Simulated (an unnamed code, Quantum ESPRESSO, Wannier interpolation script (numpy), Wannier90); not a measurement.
# Ir: Hall conductivities by two programs, part 2 of 2

The same cell of Ir goes through two programs. Which numbers are robust?

unnamed code, and Quantum ESPRESSO with Wannier90; PBE, plane waves, spinors with spin–orbit coupling; Wannier interpolation.

So far. Step 4 (Interpolation on dense meshes): On the meshes from coarse to fine the spin Hall component z:xy at 300 K reads 308, 308 and 310 (hbar/e) S/cm. The last step changes it by under 1 %, so at the Fermi energy the sum has settled for this model. Step 5 (SCF on spinors, Quantum ESPRESSO): The run, held to time reversal, converged; its Fermi energy lies at 26.15 eV on this program's zero.

The database entry behind the starting cell differs from later determinations by our own check (0.1 to 0.3 % short, probably kX units), so it need not match the best structure at ambient conditions.

## (9) Berry-phase sums

Level of this step: Wannier interpolation of PBE plane-wave DFT on spinors with spin-orbit coupling, PseudoDojo norm-conserving fully relativistic potentials; rigid bands, intrinsic parts (Wannier interpolation script (numpy)).

The same sums are made on Wannier90's model.

A script takes Wannier90's subspace and gauge as they are, with no iterations of its own, and reads the exact spin matrices. Pairs of states closer than 0.02 eV are damped in the spin and orbital sums (the key broadening serves the optics alone). Meshes are rounded to multiples of the Wannier mesh, and the results are averaged over the point group, which imposes its zeros and equalities. The key l_leaves_out drops the listed p shells from the orbital operator. 

berry.in reads:

```
seed = w
model = wannier90
reduce_mesh = true
fermi_energy = 26.14858
temperature = 300
threads = 4
electrons = 9
meshes = 42 42 42  96 96 96  144 144 144
outer_window = 14.75 69.41
frozen_window = 14.75 29.15
l_leaves_out = 2  # p shells of the metals
broadening = 0.1
```

Started as:

```sh
python berry.py berry.in
```

The program printed:

```text
Wannier interpolation of Berry-phase quantities

 bands 38, functions 18, k-points 216 (6 6 6), neighbours 8
 states in the outer window: 32 to 36; frozen: 10 to 12
 subspace: Omega_I = 14.6599 A^2 [...]; least singular value of the projections 8.85e-02; [...]; share on the trial orbitals 0.9891
 total spread 25.1916 A^2
   n      centre (A)                     spread (A^2)
   1    0.0000    0.0000    0.0000     1.9296
   2    0.0000    0.0000    0.0000     1.9296
   3    0.0000    0.0000    0.0000     2.1264
   4    0.0000    0.0000    0.0000     2.1264
   5    0.0000    0.0000    0.0000     2.1265
   6    0.0000    0.0000    0.0000     2.1265
[...]
sums are averaged over 96 operations of the point group (48 with time reversal)
 Fermi level of the model for 9 electrons at 300 K: 26.1836 eV (+35 meV from the typed one)
 model ready after 7 s

 anomalous Hall conductivity at the Fermi level (S/cm)
   mesh            T = 0: yz          zx          xy    |  T: yz          zx          xy       seconds   points summed
   42   42   42          0.0         0.0         0.0  |         0.0         0.0         0.0      21.0     74088
   96   96   96          0.0         0.0         0.0  |         0.0         0.0         0.0       9.0     31320
  144  144  144          0.0         0.0         0.0  |         0.0         0.0         0.0      24.6     89208
 mesh 42 42 42: spin Hall z:xy x:yz y:zx     283.1     283.1     283.1; orbital    3649.6    3649.6    3649.6; Nernst   0.000   0.000   0.000
 mesh 96 96 96: spin Hall z:xy x:yz y:zx     283.3     283.3     283.3; orbital    3649.4    3649.4    3649.4; Nernst   0.000   0.000   0.000
 mesh 144 144 144: spin Hall z:xy x:yz y:zx     285.5     285.5     285.5; orbital    3647.3    3647.3    3647.3; Nernst   0.000   0.000   0.000
 largest part removed by the averaging on the shifted mesh 42 42 42 (noise of model and mesh): ahc 0, shc 9, ohc 10

 at the Fermi level, T = 300 K: states below 9.000, density of states 0.894 /eV a cell
[...]
plasma energies xx yy zz (eV):   10.015   10.015   10.015
[...]
spin Hall conductivity ((hbar/e) S/cm); rows current, columns field
   x         0.0        0.0        0.0
             0.0        0.0      285.5
             0.0     -285.5        0.0
   y         0.0        0.0     -285.5
             0.0        0.0        0.0
           285.5        0.0        0.0
   z         0.0      285.5        0.0
          -285.5        0.0        0.0
             0.0        0.0        0.0
 orbital (atom-centred) Hall conductivity ((hbar/e) S/cm); rows current, columns field
   x         0.0        0.0        0.0
             0.0        0.0     3647.3
             0.0    -3647.3        0.0
   y         0.0        0.0    -3647.3
             0.0        0.0        0.0
          3647.3        0.0        0.0
   z         0.0     3647.3        0.0
         -3647.3        0.0        0.0
             0.0        0.0        0.0
[...]
done after 62 s
```

Run time: 62 s. Hardware: 4 threads of Arm Neoverse N1, shared host; peak memory 0.26 GiB.

Counting electrons on the dense mesh moves the Fermi energy by +35 meV from the typed one; the mesh and smearing of the self-consistent run and the miss of the model all enter. All sums of the script use the moved value.

The model follows the run's bands within 1.5 eV of the Fermi energy to 13 meV r.m.s. and 95 meV at worst, inside the 50 and 400 meV that were set as limits.

On the meshes from coarse to fine the spin Hall component z:xy at 300 K reads 283, 283 and 286 (hbar/e) S/cm. The last step changes it by under 1 %, so at the Fermi energy the sum has settled for this model.

## (10) Side by side

Potentials: norm-conserving in the unnamed code, norm-conserving in Quantum ESPRESSO (the same PseudoDojo files). Cutoffs 740 and 789.1 eV, self-consistent meshes 9×9×9 and 9×9×9, smearing 0.05 and 0.05 eV.

```csv
quantity,unnamed code,Quantum ESPRESSO
spin Hall conductivity ((hbar/e) S/cm),310,286
"miss along the path near the Fermi energy, r.m.s. (eV)",0.01455,0.013
```

The runs together, line z:xy. Spin Hall conductivity, z:xy against shift of the Fermi energy, zero at the neutral filling; values in (hbar/e) S/cm:

```csv
shift of the Fermi energy (eV),unnamed code,Quantum ESPRESSO
-1.50,-514,-516
-1.40,-584,-587
-1.35,-616,-618
-1.25,-675,-678
-1.20,-700,-705
-1.10,-613,-631
-1.00,-458,-470
-0.95,-415,-426
-0.85,-347,-359
-0.75,-286,-300
-0.70,-256,-271
-0.60,-195,-212
-0.55,-164,-181
-0.45,-97,-116
-0.35,-23.6,-44.1
-0.30,15.8,-5.7
-0.20,102,79.1
-0.10,199,176
-0.05,252,228
0.00,310,286
0.05,370,345
0.10,434,410
0.20,568,546
0.30,704,685
0.35,775,756
0.45,918,900
0.55,1073,1055
0.60,1165,1144
0.70,1423,1397
0.75,1588,1560
0.85,1885,1856
0.95,2000,1974
1.00,2005,1982
1.10,1964,1946
1.20,1870,1858
1.25,1810,1799
1.35,1676,1667
1.40,1606,1599
1.50,1491,1484
```

## (11) Size in conductance quanta

The volume an atom is 14.06 Å³, and its cube root, d = 2.41 Å, serves as a length scale. One conductance quantum over that length gives (e²/h)/d = 3.874×10⁻⁵ S / 2.41×10⁻⁸ cm = 1607 S/cm. The computed 286 (ħ/e) × S/cm is 0.18 of that. For a sample with a resistivity of 50 μΩ cm (σ = 2×10⁴ S/cm, a value assumed for the example) the spin Hall angle, θ = (2e/ħ) σ_s/σ, would be 2 × 286/20000 = 2.9 %; authors who leave out the factor 2 quote half of that.

## (12) Outcome

| Item | Value |
| --- | --- |
| spin Hall conductivity, the unnamed code | 310 (hbar/e) S/cm |
| spin Hall conductivity, Quantum ESPRESSO | 286 (hbar/e) S/cm |

In words: The spin Hall conductivities, 310 and 286, differ by 7.7 % of the larger. Along the transition series the intrinsic spin Hall conductivity tends to be negative up to about seven s and d electrons an atom and positive beyond, following the sign of L·S. This crystal has 9, and its sign follows the trend. Over the scan the two curves (z:xy) lie furthest apart at a shift of 0.85 eV (1885 against 1856), which is 1.5 % of the larger curve's peak. Both models are summed by one script on like meshes, so this tests the states and the Wannier functions, not the sum. The spin operators differ too: projected for the unnamed code, exact for Quantum ESPRESSO. postw90, at 0 K, on coarse meshes and at the typed Fermi energy (-35 meV from the one used above), gives a spin Hall component z:xy of 290 on 42×42×42; sums at 0 K on such meshes scatter, so these are rough checks. The orbital Hall values in the logs, 5396 and 3647, rest on different operators (the key l_leaves_out is set in one alone) and can't be compared. Only the intrinsic part is computed; wherever there are carriers, scattering adds side-jump and skew parts of either sign.

[Logs and program files are shortened in this print: banners, set-up blocks, solver, clock and traceback lines can be left out without a mark of their own.]

[Logs are printed without paths, hosts, clocks, repeated set-up lines and the standing remarks that a program may print on its own settings, such as how far it seeks lower states.]

[Hosts, paths, dates, database ids (printed as entryN), source tags and the programs' standing remarks are cut or masked in the printed files.]

[Where a cell is said to come from a database of computed structures, the database is the Materials Project.]

[Lattice constants of own cells that a recipe calls measured were typed without a cited source.]

[This study's Quantum ESPRESSO runs used version 7.5.]
